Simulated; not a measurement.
**S_O (−1) in a 72-atom cell of ZnO (P6_3mc)**

One charge state (−1) of a substitutional impurity in ZnO (P6_3mc), run in a cell of 72 host atoms with 1 O taken out and 1 S put in.

Main program and level: unnamed code; plane-wave PAW DFT, r2SCAN; relaxation and single points of a defect supercell at fixed charge in a uniform background.

## 1. The structure

The cell holds 72 atoms: 36 Zn, 35 O and 1 S. Its edges and angles: a = 9.705 Å, b = 9.705 Å, c = 10.424 Å, α = 90.0°, β = 90.0°, γ = 120.0°. It derives from ZnO (space group P6_3mc). Nearest the centre at fractional (0.556, 0.444, 0.440): S35 at 0.00 Å, Zn30 at 1.97 Å, Zn62 at 1.97 Å, Zn38 at 1.97 Å, Zn33 at 1.98 Å, O32 at 3.21 Å, O28 at 3.21 Å, O64 at 3.21 Å. The cell carries charge −1.

The host's dielectric constants go in as inputs: (5.30, 5.30, 5.34) for the electrons alone, (10.07, 10.07, 10.93) with the ions, from a response run on this crystal (DFPT, PBEsol) at that run's own cell.

The cell's shortest repeat is 9.7 Å.

The total moment is held at 1 μB.

## 2. Relaxation, r2SCAN

Each atom starts 0.05 Å or so off its site in a random direction: a symmetric start keeps its symmetry, and would miss off-centre moves and Jahn–Teller distortions. Forces are taken at one point at (¼, ¼, ¼). The cell holds 1 electron more than the neutral one, with a uniform background that keeps it neutral on the whole. The electron count is odd, so at least one spin is unpaired; this run locks the moment at 1 μB.

Input file qm1_M1.relax/input.yaml:

```yaml
crystal:
  lattice:
    - [9.70468648, 0.0, 0.0]
    - [-4.85234324, 8.40450503, 0.0]
    - [0.0, 0.0, 10.424417]
  atoms:
    - { symbol: Zn, position: [0.22222222, 0.11111111, 0.25020876] }
    - { symbol: Zn, position: [0.11111111, 0.22222222, 0.00020876] }
    - { symbol: O, position: [0.22222222, 0.11111111, 0.43994624] }
    - { symbol: O, position: [0.11111111, 0.22222222, 0.18994624] }
    - { symbol: Zn, position: [0.22222222, 0.11111111, 0.75020876] }
    - { symbol: Zn, position: [0.11111111, 0.22222222, 0.50020876] }
    - { symbol: O, position: [0.22222222, 0.11111111, 0.93994624] }
    - { symbol: O, position: [0.11111111, 0.22222222, 0.68994624] }
    - { symbol: Zn, position: [0.22222222, 0.44444444, 0.25020876] }
    - { symbol: Zn, position: [0.11111111, 0.55555556, 0.00020876] }
    - { symbol: O, position: [0.22222222, 0.44444444, 0.43994624] }
    - { symbol: O, position: [0.11111111, 0.55555556, 0.18994624] }
    - { symbol: Zn, position: [0.22222222, 0.44444444, 0.75020876] }
    - { symbol: Zn, position: [0.11111111, 0.55555556, 0.50020876] }
    - { symbol: O, position: [0.22222222, 0.44444444, 0.93994624] }
    - { symbol: O, position: [0.11111111, 0.55555556, 0.68994624] }
    - { symbol: Zn, position: [0.22222222, 0.77777778, 0.25020876] }
    - { symbol: Zn, position: [0.11111111, 0.88888889, 0.00020876] }
    - { symbol: O, position: [0.22222222, 0.77777778, 0.43994624] }
    - { symbol: O, position: [0.11111111, 0.88888889, 0.18994624] }
    - { symbol: Zn, position: [0.22222222, 0.77777778, 0.75020876] }
    - { symbol: Zn, position: [0.11111111, 0.88888889, 0.50020876] }
    - { symbol: O, position: [0.22222222, 0.77777778, 0.93994624] }
    - { symbol: O, position: [0.11111111, 0.88888889, 0.68994624] }
    - { symbol: Zn, position: [0.55555556, 0.11111111, 0.25020876] }
    - { symbol: Zn, position: [0.44444444, 0.22222222, 0.00020876] }
    - { symbol: O, position: [0.55555556, 0.11111111, 0.43994624] }
    - { symbol: O, position: [0.44444444, 0.22222222, 0.18994624] }
    - { symbol: Zn, position: [0.55555556, 0.11111111, 0.75020876] }
    - { symbol: Zn, position: [0.44444444, 0.22222222, 0.50020876] }
    - { symbol: O, position: [0.55555556, 0.11111111, 0.93994624] }
    - { symbol: O, position: [0.44444444, 0.22222222, 0.68994624] }
    - { symbol: Zn, position: [0.55555556, 0.44444444, 0.25020876] }
    - { symbol: Zn, position: [0.44444444, 0.55555556, 0.00020876] }
    - { symbol: S, position: [0.55555556, 0.44444444, 0.43994624] }
    - { symbol: O, position: [0.44444444, 0.55555556, 0.18994624] }
    - { symbol: Zn, position: [0.55555556, 0.44444444, 0.75020876] }
    - { symbol: Zn, position: [0.44444444, 0.55555556, 0.50020876] }
    - { symbol: O, position: [0.55555556, 0.44444444, 0.93994624] }
    - { symbol: O, position: [0.44444444, 0.55555556, 0.68994624] }
    - { symbol: Zn, position: [0.55555556, 0.77777778, 0.25020876] }
    - { symbol: Zn, position: [0.44444444, 0.88888889, 0.00020876] }
    - { symbol: O, position: [0.55555556, 0.77777778, 0.43994624] }
    - { symbol: O, position: [0.44444444, 0.88888889, 0.18994624] }
    - { symbol: Zn, position: [0.55555556, 0.77777778, 0.75020876] }
    - { symbol: Zn, position: [0.44444444, 0.88888889, 0.50020876] }
    - { symbol: O, position: [0.55555556, 0.77777778, 0.93994624] }
    - { symbol: O, position: [0.44444444, 0.88888889, 0.68994624] }
    - { symbol: Zn, position: [0.88888889, 0.11111111, 0.25020876] }
    - { symbol: Zn, position: [0.77777778, 0.22222222, 0.00020876] }
    - { symbol: O, position: [0.88888889, 0.11111111, 0.43994624] }
    - { symbol: O, position: [0.77777778, 0.22222222, 0.18994624] }
    - { symbol: Zn, position: [0.88888889, 0.11111111, 0.75020876] }
    - { symbol: Zn, position: [0.77777778, 0.22222222, 0.50020876] }
    - { symbol: O, position: [0.88888889, 0.11111111, 0.93994624] }
    - { symbol: O, position: [0.77777778, 0.22222222, 0.68994624] }
    - { symbol: Zn, position: [0.88888889, 0.44444444, 0.25020876] }
    - { symbol: Zn, position: [0.77777778, 0.55555556, 0.00020876] }
    - { symbol: O, position: [0.88888889, 0.44444444, 0.43994624] }
    - { symbol: O, position: [0.77777778, 0.55555556, 0.18994624] }
    - { symbol: Zn, position: [0.88888889, 0.44444444, 0.75020876] }
    - { symbol: Zn, position: [0.77777778, 0.55555556, 0.50020876] }
    - { symbol: O, position: [0.88888889, 0.44444444, 0.93994624] }
    - { symbol: O, position: [0.77777778, 0.55555556, 0.68994624] }
    - { symbol: Zn, position: [0.88888889, 0.77777778, 0.25020876] }
    - { symbol: Zn, position: [0.77777778, 0.88888889, 0.00020876] }
    - { symbol: O, position: [0.88888889, 0.77777778, 0.43994624] }
    - { symbol: O, position: [0.77777778, 0.88888889, 0.18994624] }
    - { symbol: Zn, position: [0.88888889, 0.77777778, 0.75020876] }
    - { symbol: Zn, position: [0.77777778, 0.88888889, 0.50020876] }
    - { symbol: O, position: [0.88888889, 0.77777778, 0.93994624] }
    - { symbol: O, position: [0.77777778, 0.88888889, 0.68994624] }
  host:
    repeats: [3, 3, 2]
    atoms:
      - { symbol: Zn, position: [0.66666667, 0.33333333, 0.50041752] }
      - { symbol: Zn, position: [0.33333333, 0.66666667, 0.00041752] }
      - { symbol: O, position: [0.66666667, 0.33333333, 0.87989248] }
      - { symbol: O, position: [0.33333333, 0.66666667, 0.37989248] }
total_charge: -1
basis:
  ecutwfc: 500
  xc_grid: 2
hamiltonian:
  xc: r2scan
  pseudopotentials: { kind: paw, paw: { folder: soft_1 } }
kpoints:
  mp_grid: { grid: [1, 1, 1], shift: [0.25, 0.25, 0.25] }
magnetization:
  spin_polarized: true
  initial_magnetization: 1
  spin_locking: { lock_magnetization: hard }
scf:
  occupations: { method: fixed }
  max_iter: 80
output:
  forces: true
  charged_corrections:
    epsilon: [5.3, 5.3, 5.34]
    static_epsilon: [10.07, 10.07, 10.93]
    defect_position: [0.555556, 0.444444, 0.439946]
relax:
  f_tol: 0.02
  max_steps: 80
  random_displacement: { amplitude: 0.05, seed: 5576 }
checkpoint:
  write: "../qm1_M1.relax.run"
  compress: false
  write_wavefunctions: true
  write_every: 100000
```

Run with:

```console
> dft run input.yaml --threads 4 --pin off --max-ram 15073MiB --backend cpu --events-out ev --progress --plain --runs-dir out
```

Numbers of over 12 decimals in the logs are rounded to 6 here.

Output:

```text
[... repeated set-up lines and file paths are left out, and long positions are rounded to six places ...]
Warning: This run holds its total moment fixed (magnetization.spin_locking.lock_magnetization: hard) and mixes its density by anderson or broyden (scf.mixing.algorithm, typed or taken by auto). [...]
Engine: dft, aarch64-unknown-linux-gnu
Pseudopotentials: kind: paw
Pseudopotential: Zn, paw, valence charge 12, recommended cutoff 500 eV (meta_gga), soft_1/Zn.paw
Pseudopotential: O, paw, valence charge 6, recommended cutoff 500 eV (meta_gga), soft_1/O.paw
Pseudopotential: S, paw, valence charge 6, recommended cutoff 500 eV (meta_gga), soft_1/S.paw
Functional definition: r2SCAN
  parameter k0 = 0.174
  parameter k1 = 0.065
  parameter a1 = 4.9479
  exchange = r2scan_x(k0 = k0, k1 = k1, a1 = a1)
  correlation = r2scan_c
Crystal: 72 atoms, lattice volume = 850.248 Å³
Basis set: ecut = 500 eV, 21561 PW (Γ), exchange–correlation on 144×144×160 points (8 copies of the dense FFT grid, shifted against one another)
Bands: 397, of which v1, the nominal top of the filled ones, is band 325 counted from 1 (324 counted from 0)
Symmetry: 1 space group operations
k-points: 1
Non-local potential: Zn, projectors of the file, l = 0: 2, l = 1: 2, l = 2: 3, l = 3: 1
Non-local potential: O, projectors of the file, l = 0: 2, l = 1: 2, l = 2: 1
Non-local potential: S, projectors of the file, l = 0: 2, l = 1: 2, l = 2: 1
PAW form: soft (Blöchl's): semilocal exchange-correlation on the pseudo side does not see the compensation charge
PAW frozen core: Zn, regenerated for the run's functional (the file was generated under x = pbe(κ = 0.804, μ = 0.219515), c = pbe(β = 0.066725))
PAW frozen core: O, regenerated for the run's functional (the file was generated under x = pbe(κ = 0.804, μ = 0.219515), c = pbe(β = 0.066725))
PAW frozen core: S, regenerated for the run's functional (the file was generated under x = pbe(κ = 0.804, μ = 0.219515), c = pbe(β = 0.066725))
PAW one-centre angular grid: Zn, 590 points (default); XC on 160 Gauss nodes
PAW one-centre angular grid: O, 302 points (default); XC on 160 Gauss nodes
PAW one-centre angular grid: S, 302 points (default); XC on 160 Gauss nodes
Initial density: superposition of atomic densities (chi_scale 0.1, normalization cell, long waves kept (reshape's long-wave potential 0.39 eV rms))
Starting moments: Σ|m| = 1 μB on 72 of 72 sites
Initial wavefunctions: pseudopotential atomic-orbital guess
Functional: x = r2scan, c = r2scan; τ floored in thin density (d = 2e-4 eV/Å³)
SCF iter   1: F=—  HF=-140557.492322 eV  |F-HF|=—  |Δ(HF+E_count)|=         —  Δρ=5.88e-2 (↑5.63e-2 ↓5.88e-2)  dr2=6.20e1  dr2_τ=3.92e-1  dr2_m=1.41e-2  M=1.000 μB ∫|m|=1.000 μB  β_m=1.20  ethr=3.10e-3  ⟨swp⟩=5.0  Hψ=2910  notcnv=0  defer=138
preconditioner: auto → Resta (q_TF=auto, 2.608 Å⁻¹)  ε∞=5.8  [insulator: Δε(μ)=0.856 eV  Ē_g=14.752 eV  n_scr=242 (ndim 8)  ℏωp=32.4 eV  f_vac=0.000  ε∞_Penn≈5.8]
spin=Collinear: Resta preconditioning applied to the charge; magnetization (m = ρ↑ − ρ↓) channel mixes plain (no charge-response kernel on spin).
SCF iter   2: F=—  HF=-140545.186126 eV  |F-HF|=—  |Δ(HF+E_count)|=    1.23e1  Δρ=3.07e-2 (↑3.07e-2 ↓3.05e-2)  dr2=2.09e1  dr2_τ=8.42e-2  dr2_m=2.24e-4  M=1.000 μB ∫|m|=1.023 μB  β_m=1.20  ethr=3.10e-3  ⟨swp⟩=2.0  Hψ=1453  notcnv=0  defer=138  κ⁻¹=1.0e0(r=1)
SCF iter   3: F=—  HF=-140543.003142 eV  |F-HF|=—  |Δ(HF+E_count)|=    2.18e0  Δρ=8.75e-3 (↑8.64e-3 ↓8.75e-3)  dr2=3.05e0  dr2_τ=1.37e-2  dr2_m=9.63e-4  M=1.000 μB ∫|m|=1.054 μB  β_m=1.20  ethr=3.10e-3  ⟨swp⟩=2.0  Hψ=1236  notcnv=0  defer=139  κ⁻¹=1.9e-2(r=2)
SCF iter   4: F=—  HF=-140542.499059 eV  |F-HF|=—  |Δ(HF+E_count)|=   5.04e-1  Δρ=4.11e-3 (↑3.71e-3 ↓4.11e-3)  dr2=4.16e-1  dr2_τ=4.93e-3  dr2_m=2.25e-3  M=1.000 μB ∫|m|=1.049 μB  β_m=1.20  ethr=4.70e-4  ⟨swp⟩=2.0  Hψ=1348  notcnv=0  defer=140  κ⁻¹=7.8e-3(r=3)
SCF iter   5: F=—  HF=-140542.728030 eV  |F-HF|=—  |Δ(HF+E_count)|=   2.29e-1  Δρ=3.59e-3 (↑3.59e-3 ↓3.40e-3)  dr2=1.92e-1  dr2_τ=1.37e-3  dr2_m=1.60e-4  M=1.000 μB ∫|m|=1.051 μB  β_m=1.20  ethr=6.41e-5  ⟨swp⟩=2.5  Hψ=1348  notcnv=0  defer=141  κ⁻¹=8.5e-4(r=4)
SCF iter   6: F=—  HF=-140542.793011 eV  |F-HF|=—  |Δ(HF+E_count)|=   6.50e-2  Δρ=9.64e-4 (↑6.04e-4 ↓9.64e-4)  dr2=1.78e-2  dr2_τ=1.75e-4  dr2_m=6.88e-4  M=1.000 μB ∫|m|=1.050 μB  β_m=1.20  ethr=2.95e-5  ⟨swp⟩=2.0  Hψ=1243  notcnv=0  defer=141  κ⁻¹=3.1e-4(r=5)
SCF iter   7: F=—  HF=-140542.779156 eV  |F-HF|=—  |Δ(HF+E_count)|=   1.39e-2  Δρ=4.74e-4 (↑4.64e-4 ↓4.74e-4)  dr2=3.91e-3  dr2_τ=5.17e-5  dr2_m=1.37e-5  M=1.000 μB ∫|m|=1.049 μB  β_m=1.20  ethr=2.74e-6  ⟨swp⟩=2.0  Hψ=1243  notcnv=0  defer=141  κ⁻¹=4.5e-5(r=6)
SCF iter   8: F=—  HF=-140542.787431 eV  |F-HF|=—  |Δ(HF+E_count)|=   8.27e-3  Δρ=3.09e-4 (↑3.09e-4 ↓2.91e-4)  dr2=1.13e-3  dr2_τ=1.36e-5  dr2_m=2.40e-6  M=1.000 μB ∫|m|=1.049 μB  β_m=1.20  ethr=6.02e-7  ⟨swp⟩=2.0  Hψ=1310  notcnv=0  defer=141  κ⁻¹=1.4e-5(r=7)
SCF iter   9: F=—  HF=-140542.794177 eV  |F-HF|=—  |Δ(HF+E_count)|=   6.75e-3  Δρ=2.74e-4 (↑2.74e-4 ↓2.66e-4)  dr2=1.25e-3  dr2_τ=3.18e-6  dr2_m=2.91e-7  M=1.000 μB ∫|m|=1.048 μB  β_m=1.20  ethr=1.75e-7  ⟨swp⟩=2.5  Hψ=1314  notcnv=0  defer=141  κ⁻¹=1.0e-6(r=8)
[...]
relax step   4: F+E_penalty+E_count = -140546.08137088 eV  Δ(F+E_penalty+E_count) = -3.741e-3 eV  max|allowed force component| = 1.608e-2 eV/Å  Δτ_max = 0.0134 Å  (10 SCF iters, accepted)
NSCF: frozen V_eff on 1 k-points
the band table was solved once a step of the walk had ended and its energy, with any forces and stress, was formed, with the checks that follow a solve (3141 applications of the Hamiltonian). They found nothing against the state; [...]
iter 1 solved again at ethr=2.37e-12 eV; its pass at ethr=3.10e-3 eV (dr2=1.54e-8 eV) is discarded
SCF iter   1: F=—  HF=-140546.081371 eV  |F-HF|=—  |Δ(HF+E_count)|=         —  Δρ=8.51e-7 (↑8.51e-7 ↓8.48e-7)  dr2=1.55e-8  dr2_τ=2.06e-10  dr2_m=8.67e-11  M=1.000 μB ∫|m|=1.049 μB  β_m=1.20  ethr=2.37e-12  ⟨swp⟩=2.0  Hψ=2789  notcnv=0
SCF iter   2: F=-140546.081371 eV  HF=-140546.081371 eV  |F-HF|=1.78e-9  |Δ(HF+E_count)|=  5.53e-10  Δρ=6.12e-7 (↑6.12e-7 ↓6.11e-7)  dr2=8.53e-9  dr2_τ=6.72e-11  dr2_m=6.84e-12  M=1.000 μB ∫|m|=1.049 μB  ethr=2.37e-12  ⟨swp⟩=2.0  Hψ=1451  notcnv=0
SCF 5 converged in 2 iterations: F = -140546.081371 eV  dr2 = 8.53e-9
NSCF: frozen V_eff on 1 k-points
the band table was solved once a step of the walk had ended and its energy, with any forces and stress, was formed, with the checks that follow a solve (2244 applications of the Hamiltonian). They found nothing against the state; [...]
SCF converged after 2 iterations
Stability not checked: this state was not tested for a lower state beside it, because the mixer in use, unlike msr1, does not test its closes by its own steps (another_mixer; see scf.mixing.algorithm and scf.lower_state_search)
Magnetization: 1.0000 μB (325.0000 up, 324.0000 down)
Absolute magnetization: 1.0618 μB (∫|ρ↑−ρ↓|, with the PAW one-centre terms)
Spin contamination: 0.0002 ħ² per cell (⟨S²⟩ above its minimum at these occupations)
Per-site moments (μB) at R_I (Å): [(0.00205003, 0.810901), (0.00195226, 0.810490), (0.0081926, 0.802079), [... 69 left out ...]
Free energy (F): -140546.081371 eV
Harris-Foulkes:  -140546.081371 eV  (|F-HF|=1.78e-9)
Internal energy: -140546.081371 eV  (E = F + TS)
E sigma→0 (E₀):  -140546.081371 eV
Fermi energy:    9.704533 (↑ 9.704533, ↓ 6.958410) eV
--- Per-component energies (eV) ---
  E_band       = 951.347461
  E_kinetic    = 11310.117975
  E_local      = -79984.387062  (includes V_loc(G=0)·N_el)
  E_nonlocal   = 31796.555735
  E_hartree    = 30218.072315
  E_xc         = -5075.320301
  E_vxc        = -5497.364476  (∫ρ·V_xc dr)
  E_paw        = -75459.017920  (= ΣΔE_a)
  E_vpaw       = -17431.687282  (= ΣTr[D̂ρ^β])
  E_aug_tail   = 0.011332  (compensation charges beyond the density's cutoff)
  E_vtau       = 321.960692  (kinetic-family band-sum trace: ∫τ·v_τ [+ j·A + Jᵃ·Aᵃ] dr)
  E_ewald      = -53344.311533
  E_core_change = -7.801913  (= ΣΔE_core)
  E_smearing   = -0.000000  (= −TS)
  E_closure    = -0.000000  (closes the sum)
  E_deformation_potential = -14.285150  (in the stress; not in F)
  Σ components = -140546.081371   (vs F -140546.081371, Δ=0.00e0)
--- Forces (eV/Å), atoms counted from 1 ---
  atom   1  Zn    -0.00561703    -0.00587258    -0.00497685
  atom   2  Zn    -0.00271059     0.00149394    -0.00170320
  [... 25 atoms left out ...]
  atom  28  O     -0.00351728     0.01392733     0.00527572
  [... 1 atom left out ...]
  atom  30  Zn    -0.00042793    -0.01045069     0.00489015
  [... 1 atom left out ...]
  atom  32  O      0.00374902     0.00034392    -0.01146362
  atom  33  Zn     0.00038456     0.00272882    -0.01104945
  [... 1 atom left out ...]
  atom  35  S      0.00191580     0.00734767     0.00058106
  [... 2 atoms left out ...]
  atom  38  Zn    -0.00191148     0.00530543     0.01561421
  [... 1 atom left out ...]
  atom  40  O      0.00502900     0.00226633    -0.01242032
  [... 19 atoms left out ...]
  atom  60  O     -0.00655216    -0.00958722    -0.00148358
  [... 1 atom left out ...]
  atom  62  Zn     0.00869256     0.00995077     0.00250031
  [... 1 atom left out ...]
  atom  64  O     -0.00255069    -0.00111563    -0.01312773
  [... 8 atoms left out ...]
  max |Σ_I F_I| component: 5.37e-3 eV/Å
--- Charged-cell corrections in eV (Makov–Payne, q = -1.000 e, ε = [10.070, 10.070, 10.930]) ---
  F (periodic)     = -140546.081371  (uncorrected; the corrections below are reported, never added to it)
  E_corr1          = +0.209311  (monopole, q²α_M/2ε̄L, of the cell on which ε is isotropic)
  F Makov-Payne    = -140545.872060  (F + E_corr1; no measured alignment; for a localised charge, not one spread in a band: unchecked)
  no potential alignment in this run, which stands beside a crystal: run the host's input off dft write-host-input, and read the two finished runs by dft place-levels (neither reads a slab, a wire or a sheet, whose cell leaves a vacuum)
--- Band table (eV) ---
  k-point 0 ↑: bands = ["-12.0093", "-11.8915", "-11.8695", "-11.8240", [... 389 left out ...] "17.6362", "17.8415", "17.8859", "17.9395"]
  k-point 0 ↓: bands = ["-11.9862", "-11.8680", "-11.8468", "-11.8012", [... 389 left out ...] "17.6673", "17.8735", "17.9190", "17.9707"]
--- Relaxed structure (4 steps of the walk, 4 accepted, 0 SCFs on fresh bases) ---
  F+E_penalty+E_count = -140546.08137088 eV   max|allowed force component| = 1.608e-2 eV/Å
  atoms:
    - { symbol: Zn, position: [0.224705, 0.111542, 0.249904] }
    - { symbol: Zn, position: [0.110463, 0.221481, 0.002927] }
    [... 25 atoms left out ...]
    - { symbol: O, position: [0.442397, 0.216667, 0.181012] }
    [... 1 atom left out ...]
    - { symbol: Zn, position: [0.431658, 0.195418, 0.510507] }
    [... 1 atom left out ...]
    - { symbol: O, position: [0.442488, 0.217106, 0.698129] }
    - { symbol: Zn, position: [0.556192, 0.444196, 0.221618] }
    [... 1 atom left out ...]
    - { symbol: S, position: [0.556433, 0.444444, 0.437538] }
    [... 2 atoms left out ...]
    - { symbol: Zn, position: [0.431502, 0.568922, 0.510254] }
    [... 1 atom left out ...]
    - { symbol: O, position: [0.442392, 0.558126, 0.697907] }
    [... 19 atoms left out ...]
    - { symbol: O, position: [0.783781, 0.558196, 0.180973] }
    [... 1 atom left out ...]
    - { symbol: Zn, position: [0.805426, 0.569039, 0.510606] }
    [... 1 atom left out ...]
    - { symbol: O, position: [0.783646, 0.558102, 0.698148] }
    [... 8 atoms left out ...]
```

Wall time 6.2 min (4 threads of Arm Neoverse V2, shared host); peak memory 5.1 GiB.

Relaxation path:

```
step  energy less that of the first step (eV)  largest force component (eV/Å)
   1                                   0.0000                          6.2320
   2                                  -2.5439                          1.8786
   3                                  -3.2845                          0.0661
   4                                  -3.2882                          0.0161
```

The atoms that moved most (Å, from the sites as typed, ahead of the random displacement, the mean shift of all atoms taken out):

```
atom      dx      dy      dz  length
Zn33   0.001  -0.002  -0.301   0.301
Zn62   0.196   0.114   0.105   0.250
Zn38  -0.197   0.113   0.102   0.249
Zn30  -0.001  -0.225   0.104   0.248
 O28   0.000  -0.046  -0.096   0.107
 O60   0.039   0.023  -0.097   0.107
 O36  -0.040   0.023  -0.093   0.104
 O64   0.038   0.022   0.082   0.093
```

The largest force component ends at 0.0161 eV/Å, within the tolerance of 0.02 eV/Å. The energy fell by 3.29 eV, counted from the randomly displaced start.

Neighbours of S35 at the end:

```
atom  distance (Å)
Zn30         2.227
Zn62         2.227
Zn38         2.229
Zn33         2.251
Zn37         3.217
 O67         3.283
 O27         3.283
 O59         3.283
  O3         3.284
 O43         3.286
 O36         3.287
 O60         3.287
 O11         3.287
 O28         3.289
 O64         3.321
 O40         3.321
```

[end of part 1 of 2]

[Logs are printed without paths, hosts, clocks, repeated set-up lines and the standing remarks that a program may print on its own settings, such as how far it seeks lower states.]

[Hosts, paths, dates, database ids (printed as entryN), source tags and the programs' standing remarks are cut or masked in the printed files.]

[A defect's name tells the site on which it was built; relaxed atoms can leave that site.]

[For some hosts the program warned that the k-mesh of the response run may be too coarse for force constants and the static dielectric constant; such warnings are not shown here.]
